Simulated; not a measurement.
# From PBE to G0W0: Si3N4 (Fd-3m)

Wanted: the gap of Si3N4 (Fd-3m) with a many-body correction, and the time that it takes.

Calculated with an electronic-structure code; PBE, then G0W0 on it, plane waves, PAW.

**The experiments to reproduce.**

- Gap 4.3 ± 0.25 eV: gap from soft X-ray absorption and emission edges; soft X-ray absorption and emission spectroscopy; powder (earlier literature measurement) (quoted in “Photoluminescence and electronic transitions in cubic silicon nitride”, 2016, pmc:4698759).

## 1. Set-up

The structure is cubic, space group Fd-3m (No. 227). The conventional cell has a = 7.787 Å, b = 7.787 Å, c = 7.787 Å, α = 90.00°, β = 90.00°, γ = 90.00°. Nearest to Si lie 6 N at 1.89 Å. Nearest to Si lie 4 N at 1.79 Å. Nearest to N lie 4 Si at 1.79 to 1.89 Å. Farther neighbours and most contacts between anions are not listed.

Coordinates:

```xyz
14
Lattice="0.0000 3.8937 3.8937 3.8937 0.0000 3.8937 3.8937 3.8937 0.0000" Properties=species:S:1:pos:R:3 pbc="T T T"
Si    2.9203    2.9203    0.9734
Si    2.9203    0.9734    2.9203
Si    0.9734    2.9203    2.9203
Si    0.9734    0.9734    0.9734
Si    5.8406    5.8406    5.8406
Si    3.8937    3.8937    3.8937
N     2.8624    2.8624    2.8624
N     6.8719    4.8092    4.8092
N     4.8092    4.8092    6.8719
N     4.8092    6.8719    4.8092
N     4.9251    4.9251    2.8624
N     4.9251    2.8624    4.9251
N     6.8719    6.8719    6.8719
N     2.8624    4.9251    4.9251
```

The cell and positions are those that the Materials Project relaxed with its own functionals (PBE, PBE+U or r2SCAN), kept fixed. This is not the form that Si3N4 usually takes at ambient conditions. The default PAW set here is soft_2. Its files were made with PBE.

## 2. The PBE band structure

Levels along a band path and on the mesh show where this functional puts the band edges.

This step: DFT, PBE, plane waves, PAW.

Input file input.yaml:

```yaml
crystal:
  lattice:
    - [0.0, 3.893718, 3.893718]
    - [3.893718, 0.0, 3.893718]
    - [3.893718, 3.893718, 0.0]
  atoms:
    - { symbol: Si, position: [0.125, 0.125, 0.625] }
    - { symbol: Si, position: [0.125, 0.625, 0.125] }
    - { symbol: Si, position: [0.625, 0.125, 0.125] }
    - { symbol: Si, position: [0.125, 0.125, 0.125] }
    - { symbol: Si, position: [0.75, 0.75, 0.75] }
    - { symbol: Si, position: [0.5, 0.5, 0.5] }
    - { symbol: "N", position: [0.367563, 0.367563, 0.367563] }
    - { symbol: "N", position: [0.352689, 0.882437, 0.882437] }
    - { symbol: "N", position: [0.882437, 0.882437, 0.352689] }
    - { symbol: "N", position: [0.882437, 0.352689, 0.882437] }
    - { symbol: "N", position: [0.367563, 0.367563, 0.897311] }
    - { symbol: "N", position: [0.367563, 0.897311, 0.367563] }
    - { symbol: "N", position: [0.882437, 0.882437, 0.882437] }
    - { symbol: "N", position: [0.897311, 0.367563, 0.367563] }
kpoints:
  mp_grid: { grid: [6, 6, 6] }
  band_path:
    path:
      - [[0.0, 0.0, 0.0], [0.5, 0.0, 0.5], [0.625, 0.25, 0.625]]
      - [[0.375, 0.375, 0.75], [0.0, 0.0, 0.0], [0.5, 0.5, 0.5], [0.5, 0.25, 0.75], [0.5, 0.0, 0.5]]
    npoints: 10
hamiltonian:
  xc: pbe
scf:
  occupations: { method: fermi_dirac, width: 0.02 }
  n_extra_bands: 8
output:
  eigenvalues: true
  forces: true
  stress: true
```

The run is started by

```console
dft run input.yaml --threads 24 --pin off --max-ram 82944MiB --backend cuda --events-out ev --progress --plain --runs-dir out --devices 1 --max-vram 78GiB
```

Numbers of over 12 decimals in the logs are rounded to 6 here.

Log:

```text
scf.n_extra_bands = 8 over 32 filled bands (N_el = 64.0): the run solves 40 bands
GPUs: using 1 of 1 available (devices: 1).
Engine: dft, aarch64-unknown-linux-gnu
Pseudopotentials: kind: paw
Pseudopotential: Si, paw, valence charge 4, recommended cutoff 420 eV (normal), Si.paw
Pseudopotential: N, paw, valence charge 5, recommended cutoff 420 eV (normal), N.paw
Functional definition: PBE
  parameter kappa = 0.804
  parameter beta = 0.066725
  exchange = pbe_x(kappa = kappa, mu = beta*pi^2/3)
  correlation = pbe_c(beta = beta)
device memory: the entry about to start is reckoned to put 14.9 GiB on a device that reports 182.5 GiB free (of which the cap on the GPU budget leaves the run 78.0 GiB)
GPU FFT provider: cuFFT
GPU libraries: cuBLAS 13.8.1, cuFFT 12.4.0, cuSOLVER 12.3.2
GPU matrix products: emulated (plane waves: as basis.precision tells), large ones in fixed point in workspaces of 1.00 GiB
Crystal: 14 atoms, lattice volume = 118.066 Å³
Basis set: ecut = 420 eV, 2277 PW (Γ), exchange–correlation on 80×80×80 points (8 copies of the dense FFT grid, shifted against one another)
Bands: 40, of which v1, the nominal top of the filled ones, is band 32 counted from 1 (31 counted from 0)
Symmetry: 48 space group operations
Space group: Fd-3m (ITA 227), of the structure as read, at distance tolerance 4.9e-5 Å
k-points: 16 of 216
Non-local potential: Si, projectors of the file, l = 0: 2, l = 1: 2, l = 2: 2
Non-local potential: N, projectors of the file, l = 0: 2, l = 1: 2, l = 2: 1
PAW form: soft (Blöchl's): semilocal exchange-correlation on the pseudo side does not see the compensation charge
PAW one-centre angular grid: Si, 110 points (default); XC on 64 Gauss nodes
PAW one-centre angular grid: N, 110 points (default); XC on 64 Gauss nodes
Initial density: superposition of atomic densities (neutral atoms: chi_scale 0, normalization atom), corrected by the library's trained network
Initial wavefunctions: pseudopotential atomic-orbital guess
GPU buffer pool allocated for 64000 grid points (all kernels)
GPU transforms: local potential and band sums: pruned to the plane-wave sphere, on 40×40×40
Functional: x = pbe(κ = 0.804, μ = 0.219515), c = pbe(β = 0.066725)
SCF iter   1: F=—  HF=-6899.812115 eV  |F-HF|=—  |Δ(HF+E_count)|=         —  Δρ=4.09e-3  dr2=3.47e-2  ethr=1.77e-3  ⟨swp⟩=11.4  Hψ=3596  notcnv=0  defer=1
preconditioner: auto → Resta (q_TF=auto, 2.464 Å⁻¹)  ε∞=5.0  [insulator: Δε(μ)=3.338 eV  Ē_g=13.634 eV  σ=0.020 eV  W_gap=1.00  n_scr=26 (ndim 8)  ℏωp=27.3 eV  f_vac=0.000  D(μ)=0.00/eV (n_scr^D=0)  ε∞_Penn≈5.0]
SCF iter   2: F=—  HF=-6899.801496 eV  |F-HF|=—  |Δ(HF+E_count)|=   1.06e-2  Δρ=1.70e-3  dr2=5.91e-3  ethr=5.42e-5  ⟨swp⟩=3.1  Hψ=1183  notcnv=0  defer=44
SCF iter   3: F=—  HF=-6899.800801 eV  |F-HF|=—  |Δ(HF+E_count)|=   6.95e-4  Δρ=4.58e-4  dr2=1.69e-4  ethr=9.23e-6  ⟨swp⟩=2.2  Hψ=1045  notcnv=0  defer=44
SCF iter   4: F=—  HF=-6899.800824 eV  |F-HF|=—  |Δ(HF+E_count)|=   2.34e-5  Δρ=1.62e-4  dr2=1.94e-5  ethr=2.64e-7  ⟨swp⟩=2.8  Hψ=1169  notcnv=0  defer=44
SCF iter   5: F=—  HF=-6899.800646 eV  |F-HF|=—  |Δ(HF+E_count)|=   1.79e-4  Δρ=1.86e-5  dr2=3.06e-7  ethr=3.02e-8  ⟨swp⟩=2.4  Hψ=1134  notcnv=0  defer=44
SCF iter   6: F=-6899.800646 eV  HF=-6899.800646 eV  |F-HF|=4.01e-9  |Δ(HF+E_count)|=   2.72e-7  Δρ=3.52e-6  dr2=1.33e-8  ethr=1.56e-10  ⟨swp⟩=11.4  Hψ=2937  notcnv=0
SCF 1 converged in 6 iterations: F = -6899.800646 eV  dr2 = 1.33e-8
  greatest PAW one-centre occupation: 0.789 electrons in one spin orbital (limit 2), on the N atom at site 10 (counted from 0), in its partial waves of l = 0
device memory: the entry about to start is reckoned to put 3.8 GiB on a device that reports 182.5 GiB free (of which the cap on the GPU budget leaves the run 78.0 GiB)
NSCF: frozen V_eff on 62 k-points, pencils in batches of 32, up to order 176
SCF converged after 6 iterations
Free energy (F): -6899.800646 eV
Harris-Foulkes:  -6899.800646 eV  (|F-HF|=4.01e-9)
Internal energy: -6899.800646 eV  (E = F + TS)
E sigma→0 (E₀):  -6899.800646 eV
Fermi energy:    12.666844 eV
--- Per-component energies (eV) ---
  E_band       = 271.256430
  E_kinetic    = 1360.510944
  E_local      = -1483.272236  (includes V_loc(G=0)·N_el)
  E_nonlocal   = 501.702054
  E_hartree    = 491.729702
  E_xc         = -831.503458
  E_vxc        = -919.283994  (∫ρ·V_xc dr)
  E_paw        = -4098.127230  (= ΣΔE_a)
  E_vpaw       = -171.857375  (= ΣTr[D̂ρ^β])
  E_aug_tail   = 0.000852  (compensation charges beyond the density's cutoff)
  E_ewald      = -2840.841273
  E_smearing   = -0.000000  (= −TS)
  E_closure    = -0.000000  (closes the sum)
  Σ components = -6899.800646   (vs F -6899.800646, Δ=0.00e0)
--- Forces (eV/Å), atoms counted from 1 ---
  atom   1  Si     0.00000000    -0.00000000    -0.00000000
  atom   2  Si     0.00000000     0.00000000     0.00000000
  atom   3  Si     0.00000000    -0.00000000     0.00000000
  atom   4  Si     0.00000000    -0.00000000    -0.00000000
  atom   5  Si    -0.00000000     0.00000000    -0.00000000
  atom   6  Si     0.00000000     0.00000000     0.00000000
  atom   7  N     -0.00591672    -0.00591672    -0.00591672
  atom   8  N      0.00591672    -0.00591672    -0.00591672
  atom   9  N     -0.00591672    -0.00591672     0.00591672
  atom  10  N     -0.00591672     0.00591672    -0.00591672
  atom  11  N      0.00591672     0.00591672    -0.00591672
  atom  12  N      0.00591672    -0.00591672     0.00591672
  atom  13  N      0.00591672     0.00591672     0.00591672
  atom  14  N     -0.00591672     0.00591672     0.00591672
  max |Σ_I F_I| component: 4.42e-17 eV/Å
--- Stress (GPa, compression-positive) ---
        0.199802      -0.000000       0.000000
        0.000000       0.199802       0.000000
       -0.000000       0.000000       0.199802
  P = ⅓ Tr σ = 0.1998 GPa (1.998 kbar)
--- Band table (eV; the first three rows and the last of 16) ---
  k-point 0: bands = [... 28 lower, 10.8226, 10.9391, 10.9391, 10.9391, 14.3241, 14.3241, 14.3241, 15.8598, ... 4 higher]
  k-point 1: bands = [... 28 lower, 10.5882, 10.6844, 10.8977, 10.8977, 14.7162, 14.8278, 14.8278, 16.3652, ... 4 higher]
  k-point 2: bands = [... 28 lower, 10.4623, 10.4623, 10.7649, 10.7649, 15.4296, 15.8737, 15.8737, 17.4850, ... 4 higher]
  k-point 15: bands = [... 28 lower, 9.7756, 9.7756, 10.3771, 10.3771, 17.6480, 17.6480, 18.0334, 18.0334, ... 4 higher]
```

Elapsed: 1.1 s, on 1 × NVIDIA GB200 (shared by 2 runs) with 24 threads of Arm Neoverse V2, shared host; peak memory 1.1 GiB.

This step gave:

- pressure: 0.1998 GPa
- filled bands: 32
- gap: 3.344 eV
- valence top at: k = (0.000, 0.167, -0.167)
- conduction bottom at: Γ
- least direct gap: 3.385 eV

Over mesh and path the gap is 3.344 eV, from k = (0.000, 0.167, -0.167) to k = Γ. The least direct gap found is 3.385 eV, at k = Γ.

Electronic bands along the path, in eV, zero at the top of the highest nominally filled band:

| point | band 29 | band 30 | band 31 | band 32 | band 33 | band 34 | band 35 | band 36 |
| --- | --- | --- | --- | --- | --- | --- | --- | --- |
| Γ | -0.16 | -0.04 | -0.04 | -0.04 | 3.34 | 3.34 | 3.34 | 4.88 |
| halfway | -0.58 | -0.56 | -0.56 | -0.25 | 4.38 | 4.94 | 4.94 | 5.97 |
| X | -1.10 | -1.10 | -0.43 | -0.43 | 6.63 | 6.63 | 6.95 | 6.95 |
| halfway | -1.28 | -1.16 | -0.60 | -0.35 | 6.61 | 6.65 | 6.95 | 6.97 |
| U | -1.45 | -1.20 | -0.96 | -0.22 | 6.19 | 6.65 | 6.92 | 7.13 |
| jump to K | -1.45 | -1.20 | -0.96 | -0.22 | 6.19 | 6.65 | 6.92 | 7.13 |
| halfway | -0.76 | -0.75 | -0.58 | 0.00 | 4.53 | 4.71 | 4.91 | 6.30 |
| Γ | -0.16 | -0.04 | -0.04 | -0.04 | 3.34 | 3.34 | 3.34 | 4.88 |
| halfway | -0.49 | -0.44 | -0.14 | -0.14 | 4.09 | 4.34 | 4.34 | 5.97 |
| L | -0.47 | -0.47 | -0.34 | -0.34 | 4.92 | 5.77 | 5.77 | 6.24 |
| halfway | -1.23 | -1.13 | -0.41 | -0.34 | 5.65 | 6.24 | 6.32 | 6.87 |
| W | -1.05 | -1.05 | -0.73 | -0.73 | 6.64 | 6.64 | 7.15 | 7.15 |
| halfway | -1.26 | -1.26 | -0.53 | -0.53 | 6.68 | 6.68 | 6.98 | 6.98 |
| X | -1.10 | -1.10 | -0.43 | -0.43 | 6.63 | 6.63 | 6.95 | 6.95 |

## 3. G0W0 on the 4×4×4 mesh

G0W0 replaces the xc potential by a self-energy built once from the orbitals of the start. Levels are corrected in the window of bands that the input names, at points of the mesh.

This step: G0W0 on PBE, plane waves, PAW.

input.yaml, the sections that differ from step 2:

```yaml
kpoints:
  mp_grid: { grid: [4, 4, 4] }
scf:
  occupations: { method: fixed }
gw:
  n_empty_bands: 542
  ecut_chi: 160.0
  qp_bands: [v4, c4]
  qp_kpoints: band_edges
  screening: { model: contour_deformation }
# crystal, hamiltonian: as in step 2
# output: removed
```

Log:

```text
GPUs: using 1 of 1 available (devices: 1).
[...]
Crystal: 14 atoms, lattice volume = 118.066 Å³
Basis set: ecut = 420 eV, 2277 PW (Γ)
Bands: 46, of which v1, the nominal top of the filled ones, is band 32 counted from 1 (31 counted from 0)
Symmetry: 48 space group operations
[...]
k-points: 8 of 64
[...]
SCF iter   1: F=—  HF=-6899.811041 eV  |F-HF|=—  |Δ(HF+E_count)|=         —  Δρ=4.05e-3  dr2=3.40e-2  ethr=1.77e-3  ⟨swp⟩=5.0  Hψ=1515  notcnv=0  defer=92
[...]
SCF iter   6: F=-6899.797638 eV  HF=-6899.797638 eV  |F-HF|=6.68e-9  |Δ(HF+E_count)|=   2.91e-7  Δρ=4.17e-6  dr2=1.73e-8  ethr=1.56e-10  ⟨swp⟩=16.5  Hψ=2025  notcnv=0
SCF 1 converged in 6 iterations: F = -6899.797638 eV  dr2 = 1.73e-8
[...]
NSCF: frozen V_eff on 8 k-points
the band table was solved once the SCF had ended and its energy, with any forces and stress, was formed, with the checks that follow a solve (1535 applications of the Hamiltonian). They found nothing against the state; the energy, forces and stress were not computed again (output.eigenvalues in the input reference)
[...]
G₀W₀ screening: q 1/8
[... further progress lines ...]
[...]
SCF converged after 6 iterations
Free energy (F): -6899.797638 eV
[...]
Internal energy: -6899.797638 eV  (E = F + TS)
E sigma→0 (E₀):  -6899.797638 eV
Fermi energy:    10.952125 eV
[...]
0    36     15.8599    -9.3723    -4.6755   -14.8602  0.8296    16.6759    16.6723  root
     1    29     10.4899   -22.0718     3.1166   -18.1059  0.7976     9.6357     9.6406  root
     1    30     10.5363   -21.9565     3.1343   -17.9704  0.7972     9.6796     9.6846  root
     1    31     10.8411   -22.3309     3.0135   -18.5069  0.7993    10.0264    10.0306  root
     1    32     10.8411   -22.3309     3.0135   -18.5069  0.7993    10.0264    10.0306  root
     1    33     15.0673    -8.5513    -4.4185   -13.5789  0.8334    15.6784    15.6765  root
     1    34     15.3235    -8.5549    -4.4122   -13.5674  0.8320    15.9257    15.9238  root
     1    35     15.3235    -8.5549    -4.4122   -13.5674  0.8320    15.9257    15.9238  root
     1    36     16.9454    -9.5742    -4.8520   -15.2916  0.8222    17.8155    17.8108  root
     2    29     10.5063   -22.3391     3.0812   -18.4107  0.7987     9.6543     9.6591  root
     2    30     10.5063   -22.3391     3.0812   -18.4107  0.7987     9.6543     9.6591  root
     2    31     10.6452   -22.0275     3.0656   -18.1359  0.7980     9.8147     9.8193  root
     2    32     10.6452   -22.0275     3.0656   -18.1359  0.7980     9.8147     9.8193  root
     2    33     15.9049    -8.2547    -4.6393   -13.5609  0.8303    16.5743    16.5717  root
     2    34     16.7458    -7.3040    -4.7822   -12.6761  0.8275    17.3379    17.3356  root
     2    35     16.7458    -7.3040    -4.7822   -12.6761  0.8275    17.3379    17.3356  root
     2    36     17.2173    -9.3561    -4.8873   -15.0836  0.8265    18.0620    18.0575  root
     3    29     10.3990   -21.9638     3.1517   -17.9568  0.7969     9.5387     9.5437  root
     3    30     10.4157   -22.2376     3.0927   -18.2832  0.7985     9.5490     9.5540  root
     3    31     10.4157   -22.2376     3.0927   -18.2832  0.7985     9.5490     9.5540  root
     3    32     10.7262   -22.0276     3.0923   -18.1057  0.7977     9.8920     9.8966  root
     3    33     15.3584    -8.3924    -4.4886   -13.4950  0.8326    15.9745    15.9724  root
     3    34     15.9195    -9.0827    -4.4446   -14.1824  0.8270    16.5770    16.5746  root
     3    35     15.9195    -9.0827    -4.4446   -14.1824  0.8270    16.5770    16.5746  root
     3    36     16.9531    -8.9268    -4.8442   -14.6003  0.8260    17.7866    17.7824  root
     4    29      9.9519   -21.8550     3.1957   -17.7504  0.7965     9.0371     9.0431  root
     4    30     10.1409   -21.7409     3.1407   -17.7167  0.7972     9.2520     9.2575  root
     4    31     10.1601   -22.0211     3.1262   -18.0201  0.7974     9.2800     9.2854  root
     4    32     10.7264   -22.1464     3.0598   -18.2667  0.7983     9.9021     9.9066  root
     4    33     16.7663    -8.5536    -4.7407   -14.0159  0.8249    17.4912    17.4879  root
     4    34     17.0416    -7.8070    -4.8280   -13.2850  0.8243    17.6944    17.6916  root
     4    35     17.2861    -8.4452    -4.7731   -13.9204  0.8208    17.9916    17.9882  root
     4    36     17.8548    -8.8204    -4.9455   -14.5900  0.8226    18.6836    18.6789  root
     5    29      9.9079   -21.7894     3.1846   -17.7065  0.7960     9.0038     9.0097  root
     5    30     10.0188   -21.9402     3.2172   -17.8188  0.7961     9.1087     9.1146  root
     5    31     10.1080   -21.5604     3.1366   -17.5350  0.7971     9.2136     9.2192  root
     5    32     10.9521   -22.3436     2.9980   -18.5524  0.7993    10.1550    10.1590  root
     5    33     16.0397    -8.2528    -4.5853   -13.4749  0.8309    16.6788    16.6765  root
     5    34     16.5475    -8.6435    -4.6866   -14.0326  0.8250    17.2530    17.2500  root
     5    35     16.8288    -8.4644    -4.6957   -13.8336  0.8234    17.5053    17.5023  root
[...]
6    33     17.6057    -8.0479    -5.0117   -13.8067  0.8203    18.3570    18.3528  root
     6    34     17.6057    -8.0479    -5.0117   -13.8067  0.8203    18.3570    18.3528  root
     6    35     17.9284    -8.9663    -4.8837   -14.6338  0.8131    18.7170    18.7122  root
     6    36     17.9284    -8.9663    -4.8837   -14.6338  0.8131    18.7170    18.7122  root
     7    29      9.9327   -22.0392     3.1964   -17.9381  0.7965     9.0220     9.0279  root
     7    30      9.9327   -22.0392     3.1964   -17.9381  0.7965     9.0220     9.0279  root
     7    31     10.2488   -21.7393     3.1163   -17.7548  0.7974     9.3753     9.3806  root
     7    32     10.2488   -21.7393     3.1163   -17.7548  0.7974     9.3753     9.3806  root
     7    33     17.6238    -8.0740    -4.8697   -13.6366  0.8189    18.3204    18.3168  root
     7    34     17.6238    -8.0740    -4.8697   -13.6366  0.8189    18.3204    18.3168  root
     7    35     18.1337    -8.3441    -5.0710   -14.2085  0.8152    18.9320    18.9271  root
     7    36     18.1337    -8.3441    -5.0710   -14.2085  0.8152    18.9320    18.9271  root
```

The job ended after 6.4 s (1 × NVIDIA GB200 (shared by 2 runs) with 24 threads; peak memory 2 GiB).

This step gave:

| Quantity | Value |
| --- | --- |
| bands summed | 574 |
| RPA ε∞ on this mesh (eigenvalues) | 5.067, 5.067, 5.067 |
| plane waves in the screening matrix | 537 |
| q-points in the mesh | 64 |
| G0W0 gap over the corrected points | 4.716 eV |
| k of the valence top | 0, 0.25, -0.25 |
| k of the conduction bottom | 0, 0, 0 |
| starting gap on the mesh | 3.372 eV |
| Z at the valence top | 0.7993 |
| Z at the conduction bottom | 0.8357 |
| least direct G0W0 gap over the corrected points | 4.738 eV |

Over all 8 irreducible mesh points the G0W0 gap is 4.716 eV, from k = (0.000, 0.250, -0.250) to k = Γ. The PBE gap of this run on the mesh is 3.372 eV. The two states that bound the G0W0 gap lie that far apart at the start, so the correction of the gap is 4.716 − 3.372 = +1.344 eV. The start of this run differs from the step before in mesh (6×6×6 and 4×4×4).

[end of part 1 of 2]

[Paths, hosts, dates, memory and timing lines, banners, echoed tables and standing remarks are left out of the program output.]

[Logs are printed without paths, hosts, clocks, repeated set-up lines and the standing remarks that a program may print on its own settings, such as how far it seeks lower states.]

[Runs of the session that timed out or met a known fault of the program may be left out.]

[Cells called generated may have been cut or substituted from an entry of the Crystallography Open Database or the Materials Project.]

[Hosts, paths, dates, database ids (printed as entryN), source tags and the programs' standing remarks are cut or masked in the printed files.]

[Where an RPA ε∞ is given, it is that of the G0W0 mesh and is not shown converged in it. Names of k-points follow the symmetry that the program found, which can be lower than the space group named. Band edges on a path are those of the sampled points; other points can move an edge, and change direct to indirect where valleys lie close.]

[Hybrid gaps are those of their k-mesh and are not shown converged in it.]
